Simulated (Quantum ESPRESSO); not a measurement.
**CaMn2P2: where do free moments turn?**

The moments of CaMn2P2 start in several directions and relax. Which textures last, and at what energy?

Method: LDA; plane waves with GBRV 1.5 LDA potentials, no spin-orbit coupling, in Quantum ESPRESSO 7.5.

## 1. Starting point

Symmetry: P-3m1, No. 164, trigonal system. The conventional cell has a = 3.795 Å, b = 3.795 Å, c = 6.782 Å, α = 90.00°, β = 90.00°, γ = 120.00°. Nearest to Ca lie 6 P at 2.91 Å. Nearest to Mn lie 4 P at 2.27 to 2.30 Å. P has 4 Mn at 2.27 to 2.30 Å and 3 Ca at 2.91 Å nearest. Farther neighbours are not listed.

As a file:

```cif
data_structure
_symmetry_space_group_name_H-M 'P-3m1'
_symmetry_Int_Tables_number 164
_cell_length_a 3.7946
_cell_length_b 3.7946
_cell_length_c 6.7817
_cell_angle_alpha 90.000
_cell_angle_beta 90.000
_cell_angle_gamma 120.000
_cell_volume 84.57
loop_
_atom_site_label
_atom_site_type_symbol
_atom_site_symmetry_multiplicity
_atom_site_Wyckoff_symbol
_atom_site_fract_x
_atom_site_fract_y
_atom_site_fract_z
_atom_site_occupancy
Ca1 Ca 1 a 0.00000 0.00000 0.00000 1
Mn1 Mn 2 d 0.33333 0.66667 0.61665 1
P1 P 2 d 0.66667 0.33333 0.71801 1
```

The cell comes from Materials Project 2023-11-01, a database of computed structures, and need not be the stable phase.

## 2. Start 1: collinear parallel

Input file pw.in:

```
&CONTROL
  calculation = 'scf'
  prefix = 'pwscf'
  outdir = './tmp'
  pseudo_dir = './pseudo'
  disk_io = 'nowf'
/
&SYSTEM
  ibrav = 0
  celldm(1) = 8
  nat = 5
  ntyp = 3
  ecutwfc = 34
  ecutrho = 238
  nbnd = 68
  occupations = 'smearing'
  smearing = 'fd'
  degauss = 0.00734986
  noncolin = .true.
  starting_magnetization(1) = 0
  starting_magnetization(2) = 0.2333
  angle1(2) = 0
  angle2(2) = 0
  starting_magnetization(3) = 0
/
&ELECTRONS
  conv_thr = 1d-08
  electron_maxstep = 150
  mixing_beta = 0.3
/
ATOMIC_SPECIES
Ca     40.0780 ca_lda_v1.uspp.F.UPF
Mn     54.9380 mn_lda_v1.5.uspp.F.UPF
P      30.9738 p_lda_v1.5.uspp.F.UPF
CELL_PARAMETERS alat
   0.8963336499612    0.0000000000000    0.0000000000000
  -0.4481668249806    0.7762477111383    0.0000000000000
   0.0000000000000    0.0000000000000    1.6019548509155
ATOMIC_POSITIONS crystal
Ca      0.0000000000    0.0000000000    0.0000000000
Mn      0.3333333300    0.6666666700    0.6166500000
Mn      0.6666666700    0.3333333300    0.3833500000
P       0.6666666700    0.3333333300    0.7180050000
P       0.3333333300    0.6666666700    0.2819950000
K_POINTS automatic
5 5 3 0 0 0
```

The run is started by

```sh
OMP_NUM_THREADS=1 mpirun -n 4 pw.x -nk 4 -in pw.in > pw.out
```

The program printed:

```text
Program PWSCF v.7.5 starts

     Message from routine setup:
     using ibrav=0 with symmetry is DISCOURAGED, use correct ibrav instead

     K-points division:     npool     =       4
     Subspace diagonalization in iterative solution of the eigenvalue problem:

     bravais-lattice index     =            0
     lattice parameter (alat)  =       8.0000  a.u.
     unit-cell volume          =     570.6769 (a.u.)^3
     number of atoms/cell      =            5
     number of atomic types    =            3
     number of electrons       =        50.00
     number of Kohn-Sham states=           68
     kinetic-energy cutoff     =      34.0000  Ry
     charge density cutoff     =     238.0000  Ry
     scf convergence threshold =      1.0E-08
     mixing beta               =       0.3000
     number of iterations used =            8  plain     mixing
     Exchange-correlation=  SLA  PZ   NOGX NOGC
                           (   1   1   0   0   0   0   0)
     Noncollinear calculation without spin-orbit

     celldm(1)=   8.000000  celldm(2)=   0.000000  celldm(3)=   0.000000
     celldm(4)=   0.000000  celldm(5)=   0.000000  celldm(6)=   0.000000

     crystal axes: (cart. coord. in units of alat)
               a(1) = (   0.896334   0.000000   0.000000 )
               a(2) = (  -0.448167   0.776248   0.000000 )
               a(3) = (   0.000000   0.000000   1.601955 )

     reciprocal axes: (cart. coord. in units 2 pi/alat)
               b(1) = (  1.115656  0.644124 -0.000000 )
               b(2) = (  0.000000  1.288249  0.000000 )
               b(3) = (  0.000000 -0.000000  0.624237 )

     PseudoPot. # 1 for Ca read from file:
     ca_lda_v1.uspp.F.UPF
     Pseudo is Ultrasoft + core correction, Zval = 10.0

     PseudoPot. # 2 for Mn read from file:
     mn_lda_v1.5.uspp.F.UPF
     Pseudo is Ultrasoft + core correction, Zval = 15.0

     PseudoPot. # 3 for P  read from file:
     p_lda_v1.5.uspp.F.UPF
     Pseudo is Ultrasoft + core correction, Zval =  5.0

     atomic species   valence    mass     pseudopotential
     Ca               10.00    40.07800     Ca( 1.00)
     Mn               15.00    54.93800     Mn( 1.00)
     P                 5.00    30.97380     P ( 1.00)

     12 Sym. Ops., with inversion, found

   Cartesian axes

     site n.     atom                  positions (alat units)
         1        Ca     tau(   1) = (   0.0000000   0.0000000   0.0000000  )
         2        Mn     tau(   2) = (  -0.0000000   0.5174985   0.9878455  )
         3        Mn     tau(   3) = (   0.4481668   0.2587492   0.6141094  )
         4        P      tau(   4) = (   0.4481668   0.2587492   1.1502116  )
         5        P      tau(   5) = (  -0.0000000   0.5174985   0.4517433  )

     number of k points=    12  Fermi-Dirac smearing, width (Ry)=  0.0073
                       cart. coord. in units 2pi/alat
        k(    1) = (   0.0000000   0.0000000   0.0000000), wk =   0.0133333
        k(    2) = (   0.0000000   0.0000000   0.2080791), wk =   0.0266667
        k(    3) = (   0.0000000   0.2576497   0.0000000), wk =   0.0800000
        k(    4) = (   0.0000000   0.2576497   0.2080791), wk =   0.0800000
        k(    5) = (   0.0000000   0.5152994   0.0000000), wk =   0.0800000
        [... 7 further k-points ...]

     Dense  grid:    35433 G-vectors     FFT dimensions: (  36,  36,  64)

     Smooth grid:    15281 G-vectors     FFT dimensions: (  27,  27,  48)

     Check: negative core charge=   -0.000018
     Generating pointlists ...
     new r_m :   0.2834 (alat units)  2.2669 (a.u.) for type    1
     new r_m :   0.2211 (alat units)  1.7691 (a.u.) for type    2
     new r_m :   0.2211 (alat units)  1.7691 (a.u.) for type    3

     Initial potential from superposition of free atoms

     starting charge      48.9948, renormalised to      50.0000

 ==============================================================================
     atom number    1 relative position :    0.0000   0.0000   0.0000
     charge :     8.513601  (integrated on a sphere of radius 0.283)
     magnetization :          0.000000    0.000000    0.008967
     magnetization/charge:    0.000000    0.000000    0.001053
     polar coord.: r, theta, phi [deg] :     0.008967    0.000000  360.000000

 ==============================================================================

 ==============================================================================
     atom number    2 relative position :   -0.0000   0.5175   0.9878
     charge :    13.070697  (integrated on a sphere of radius 0.221)
     magnetization :          0.000000    0.000000    2.985837
     magnetization/charge:    0.000000    0.000000    0.228437
     polar coord.: r, theta, phi [deg] :     2.985837    0.000000  360.000000

 ==============================================================================

 ==============================================================================
     atom number    3 relative position :    0.4482   0.2587   0.6141
     charge :    13.070697  (integrated on a sphere of radius 0.221)
     magnetization :          0.000000    0.000000    2.985837
     magnetization/charge:    0.000000    0.000000    0.228437
     polar coord.: r, theta, phi [deg] :     2.985837    0.000000  360.000000

 ==============================================================================

 ==============================================================================
     atom number    4 relative position :    0.4482   0.2587   1.1502
     charge :     2.668620  (integrated on a sphere of radius 0.221)
     magnetization :          0.000000    0.000000    0.045266
     magnetization/charge:    0.000000    0.000000    0.016962
     polar coord.: r, theta, phi [deg] :     0.045266    0.000000  360.000000

 ==============================================================================

 ==============================================================================
     atom number    5 relative position :   -0.0000   0.5175   0.4517
     charge :     2.668620  (integrated on a sphere of radius 0.221)
     magnetization :          0.000000    0.000000    0.045266
     magnetization/charge:    0.000000    0.000000    0.016962
     polar coord.: r, theta, phi [deg] :     0.045266    0.000000  360.000000

 ==============================================================================
     Starting wfcs are   88 randomized atomic wfcs

     Self-consistent Calculation

     iteration #  1     ecut=    34.00 Ry     beta= 0.30
     Davidson diagonalization with overlap
     ethr =  1.00E-02,  avg # of iterations =  3.4

     total energy              =    -528.30161715 Ry
     estimated scf accuracy    <       1.59596363 Ry

     total magnetization       =     0.00    -0.00     4.24 Bohr mag/cell
     absolute magnetization    =     4.66 Bohr mag/cell

     iteration #  2     ecut=    34.00 Ry     beta= 0.30
     Davidson diagonalization with overlap
     ethr =  3.19E-03,  avg # of iterations =  3.2

     total energy              =    -528.44364637 Ry
     estimated scf accuracy    <       1.30610815 Ry

     total magnetization       =     0.00    -0.00     4.29 Bohr mag/cell
     absolute magnetization    =     4.85 Bohr mag/cell

     [... further iterations left out ...]

     iteration # 14     ecut=    34.00 Ry     beta= 0.30
     Davidson diagonalization with overlap
     ethr =  2.79E-10,  avg # of iterations =  2.3

     total energy              =    -528.67449122 Ry
     estimated scf accuracy    <       0.00000002 Ry

     total magnetization       =     0.00     0.00     3.51 Bohr mag/cell
     absolute magnetization    =     3.88 Bohr mag/cell

     iteration # 15     ecut=    34.00 Ry     beta= 0.30
     Davidson diagonalization with overlap
     ethr =  4.01E-11,  avg # of iterations =  3.5

 ==============================================================================
     atom number    1 relative position :    0.0000   0.0000   0.0000
     charge :     8.365469  (integrated on a sphere of radius 0.283)
     magnetization :         -0.000000    0.000000   -0.002378
     magnetization/charge:   -0.000000    0.000000   -0.000284
     polar coord.: r, theta, phi [deg] :     0.002378  180.000000  360.000000

 ==============================================================================

 ==============================================================================
     atom number    2 relative position :   -0.0000   0.5175   0.9878
     charge :    12.868554  (integrated on a sphere of radius 0.221)
     magnetization :          0.000000   -0.000000    1.666166
     magnetization/charge:    0.000000   -0.000000    0.129476
     polar coord.: r, theta, phi [deg] :     1.666166    0.000000  360.000000

 ==============================================================================

 ==============================================================================
     atom number    3 relative position :    0.4482   0.2587   0.6141
     charge :    12.868554  (integrated on a sphere of radius 0.221)
     magnetization :          0.000000   -0.000000    1.666166
     magnetization/charge:    0.000000   -0.000000    0.129476
     polar coord.: r, theta, phi [deg] :     1.666166    0.000000  360.000000

 ==============================================================================

 ==============================================================================
     atom number    4 relative position :    0.4482   0.2587   1.1502
     charge :     2.686628  (integrated on a sphere of radius 0.221)
     magnetization :         -0.000000    0.000000   -0.056528
     magnetization/charge:   -0.000000    0.000000   -0.021040
     polar coord.: r, theta, phi [deg] :     0.056528  180.000000  360.000000

 ==============================================================================

 ==============================================================================
     atom number    5 relative position :   -0.0000   0.5175   0.4517
     charge :     2.686628  (integrated on a sphere of radius 0.221)
     magnetization :         -0.000000    0.000000   -0.056528
     magnetization/charge:   -0.000000    0.000000   -0.021040
     polar coord.: r, theta, phi [deg] :     0.056528  180.000000  360.000000

 ==============================================================================

     End of self-consistent calculation

     [... lines left out ...]
     the Fermi energy is    10.6913 ev

!    total energy              =    -528.67449123 Ry
     estimated scf accuracy    <          9.3E-10 Ry
     smearing contrib. (-TS)   =      -0.00938227 Ry
     internal energy E=F+TS    =    -528.66510896 Ry

     The total energy is F=E-TS. E is the sum of the following terms:
     one-electron contribution =    -340.94954224 Ry
     hartree contribution      =     188.71153322 Ry
     xc contribution           =     -76.25599229 Ry
     ewald contribution        =    -300.17110765 Ry

     total magnetization       =     0.00     0.00     3.51 Bohr mag/cell
     absolute magnetization    =     3.88 Bohr mag/cell

     convergence has been achieved in  15 iterations

=------------------------------------------------------------------------------=
   JOB DONE.
=------------------------------------------------------------------------------=
```

Elapsed: 25 s, on 4 MPI ranks of Arm Neoverse V2, shared host; peak memory 0.56 GiB.

Spin moment in the atom's sphere by atom:

| atom | x (μB) | y (μB) | z (μB) | size |
| --- | --- | --- | --- | --- |
| Ca1 | 0.00 | 0.00 | 0.00 | 0.00 |
| Mn2 | 0.00 | 0.00 | 1.67 | 1.67 |
| Mn3 | 0.00 | 0.00 | 1.67 | 1.67 |
| P4 | 0.00 | 0.00 | -0.06 | 0.06 |
| P5 | 0.00 | 0.00 | -0.06 | 0.06 |

Numbers from this step:

```
smearing term TS       : 0.1277 eV
magnetization          : 0, 0, 3.508 μB
absolute magnetization : 3.876 μB
final state            : ferromagnetic
```

## 3. Start 2: random 1

pw.in, as its differences from that of step 2:

```diff
@@ -11,3 +11,3 @@
   nat = 5
-  ntyp = 3
+  ntyp = 4
   ecutwfc = 34
@@ -20,6 +20,10 @@
   starting_magnetization(1) = 0
-  starting_magnetization(2) = 0.2333
-  angle1(2) = 0
-  angle2(2) = 0
-  starting_magnetization(3) = 0
+  starting_magnetization(2) = 0.2332
+  angle1(2) = 120.82
+  angle2(2) = 153.196
+  starting_magnetization(3) = 0.2333
+  angle1(3) = 68.585
+  angle2(3) = -127.535
+  starting_magnetization(4) = 0
+  nosym = .true.
 /
@@ -32,3 +36,4 @@
 Ca     40.0780 ca_lda_v1.uspp.F.UPF
-Mn     54.9380 mn_lda_v1.5.uspp.F.UPF
+Mn1    54.9380 mn_lda_v1.5.uspp.F.UPF
+Mn2    54.9380 mn_lda_v1.5.uspp.F.UPF
 P      30.9738 p_lda_v1.5.uspp.F.UPF
@@ -40,4 +45,4 @@
 Ca      0.0000000000    0.0000000000    0.0000000000
-Mn      0.3333333300    0.6666666700    0.6166500000
-Mn      0.6666666700    0.3333333300    0.3833500000
+Mn1     0.3333333300    0.6666666700    0.6166500000
+Mn2     0.6666666700    0.3333333300    0.3833500000
 P       0.6666666700    0.3333333300    0.7180050000
```

The program printed:

```text
     [... lines left out ...]
Program PWSCF v.7.5 starts
     [... lines left out ...]
     number of atoms/cell      =            5
     [... lines left out ...]
     number of electrons       =        50.00
     number of Kohn-Sham states=           68
     kinetic-energy cutoff     =      34.0000  Ry
     charge density cutoff     =     238.0000  Ry
     scf convergence threshold =      1.0E-08
     [... lines left out ...]
     Noncollinear calculation without spin-orbit
     [... lines left out ...]
     No symmetry found
     [... lines left out ...]
     number of k points=    75  Fermi-Dirac smearing, width (Ry)=  0.0073
     [... lines left out ...]
     iteration #109     ecut=    34.00 Ry     beta= 0.30
     [... lines left out ...]
[key lines of the parts left out:]
total magnetization       =    -4.48    -1.19    -0.49 Bohr mag/cell
total energy              =    -528.56769682 Ry
```

Wall time 25 min (4 MPI ranks); peak memory 0.81 GiB.

Residual by cycle:

cycle, log10 residual and a bar from the least value:
```
        1        1.3 ##############################
       11       -3.3 ##
       20       -3.5 
       30       -1.7 ############
       40       -2.0 ##########
       50       -1.6 ############
       59       -3.4 #
       69       -2.7 #####
       79       -3.2 ##
       89       -3.1 ###
       98       -3.2 ##
      108       -0.4 ###################
```

The run was cut off at its time limit.

After 108 cycles the residual stands at 0.37.

## 4. Start 3: two sublattices 30 degrees apart

pw.in, as its differences from that of step 3:

```diff
@@ -20,10 +20,9 @@
   starting_magnetization(1) = 0
-  starting_magnetization(2) = 0.2332
-  angle1(2) = 120.82
-  angle2(2) = 153.196
+  starting_magnetization(2) = 0.2333
+  angle1(2) = 90
+  angle2(2) = 0
   starting_magnetization(3) = 0.2333
-  angle1(3) = 68.585
-  angle2(3) = -127.535
+  angle1(3) = 90
+  angle2(3) = 30
   starting_magnetization(4) = 0
-  nosym = .true.
 /
```

The program printed:

```text
     [... lines left out ...]
Program PWSCF v.7.5 starts
     [... lines left out ...]
     number of atoms/cell      =            5
     [... lines left out ...]
     number of electrons       =        50.00
     number of Kohn-Sham states=           68
     kinetic-energy cutoff     =      34.0000  Ry
     charge density cutoff     =     238.0000  Ry
     scf convergence threshold =      1.0E-08
     [... lines left out ...]
     Noncollinear calculation without spin-orbit
     [... lines left out ...]
     No symmetry found
     [... lines left out ...]
     number of k points=    75  Fermi-Dirac smearing, width (Ry)=  0.0073
     [... lines left out ...]
     iteration # 25     ecut=    34.00 Ry     beta= 0.30
     [... lines left out ...]
     atom number    1 relative position :    0.0000   0.0000   0.0000
     [... lines left out ...]
     magnetization :         -0.002301   -0.000616    0.000000
     [... lines left out ...]
     atom number    2 relative position :   -0.0000   0.5175   0.9878
     [... lines left out ...]
     magnetization :          1.610139    0.431366   -0.000028
     [... lines left out ...]
     atom number    3 relative position :    0.4482   0.2587   0.6141
     [... lines left out ...]
     magnetization :          1.608642    0.430211   -0.000031
     [... lines left out ...]
     atom number    4 relative position :    0.4482   0.2587   1.1502
     [... lines left out ...]
     magnetization :         -0.054607   -0.014625    0.000001
     [... lines left out ...]
     atom number    5 relative position :   -0.0000   0.5175   0.4517
     [... lines left out ...]
     magnetization :         -0.054583   -0.014603    0.000001
     [... lines left out ...]
     the Fermi energy is    10.6913 ev
!    total energy              =    -528.67449121 Ry
     estimated scf accuracy    <          6.2E-09 Ry
     smearing contrib. (-TS)   =      -0.00938332 Ry
     [... lines left out ...]
     total magnetization       =     3.39     0.91    -0.00 Bohr mag/cell
     absolute magnetization    =     3.88 Bohr mag/cell
     convergence has been achieved in  25 iterations
```

It took 3.9 min on 4 MPI ranks; peak memory 0.81 GiB; 16 min of CPU time.

Spin moment in the atom's sphere by atom:

```csv
atom,x (μB),y (μB),z (μB),size
Ca1,0.00,0.00,0.00,0.00
Mn2,1.61,0.43,0.00,1.67
Mn3,1.61,0.43,0.00,1.67
P4,-0.05,-0.01,0.00,0.06
P5,-0.05,-0.01,0.00,0.06
```

Numbers from this step:

```yaml
smearing_term_ts: 0.1277 eV
magnetization: 3.389, 0.907, 0 μB
absolute_magnetization: 3.876 μB
final_state: ferromagnetic
```

[end of part 1 of 2]

[Logs and program files are shortened in this print: banners, set-up blocks, solver, clock and traceback lines can be left out without a mark of their own.]

[Logs are printed without paths, hosts, clocks, repeated set-up lines and the standing remarks that a program may print on its own settings, such as how far it seeks lower states.]

[Hosts, paths, dates, database ids (printed as entryN), source tags and the programs' standing remarks are cut or masked in the printed files.]

[Where a cell is said to come from a database of computed structures, the database is the Materials Project.]
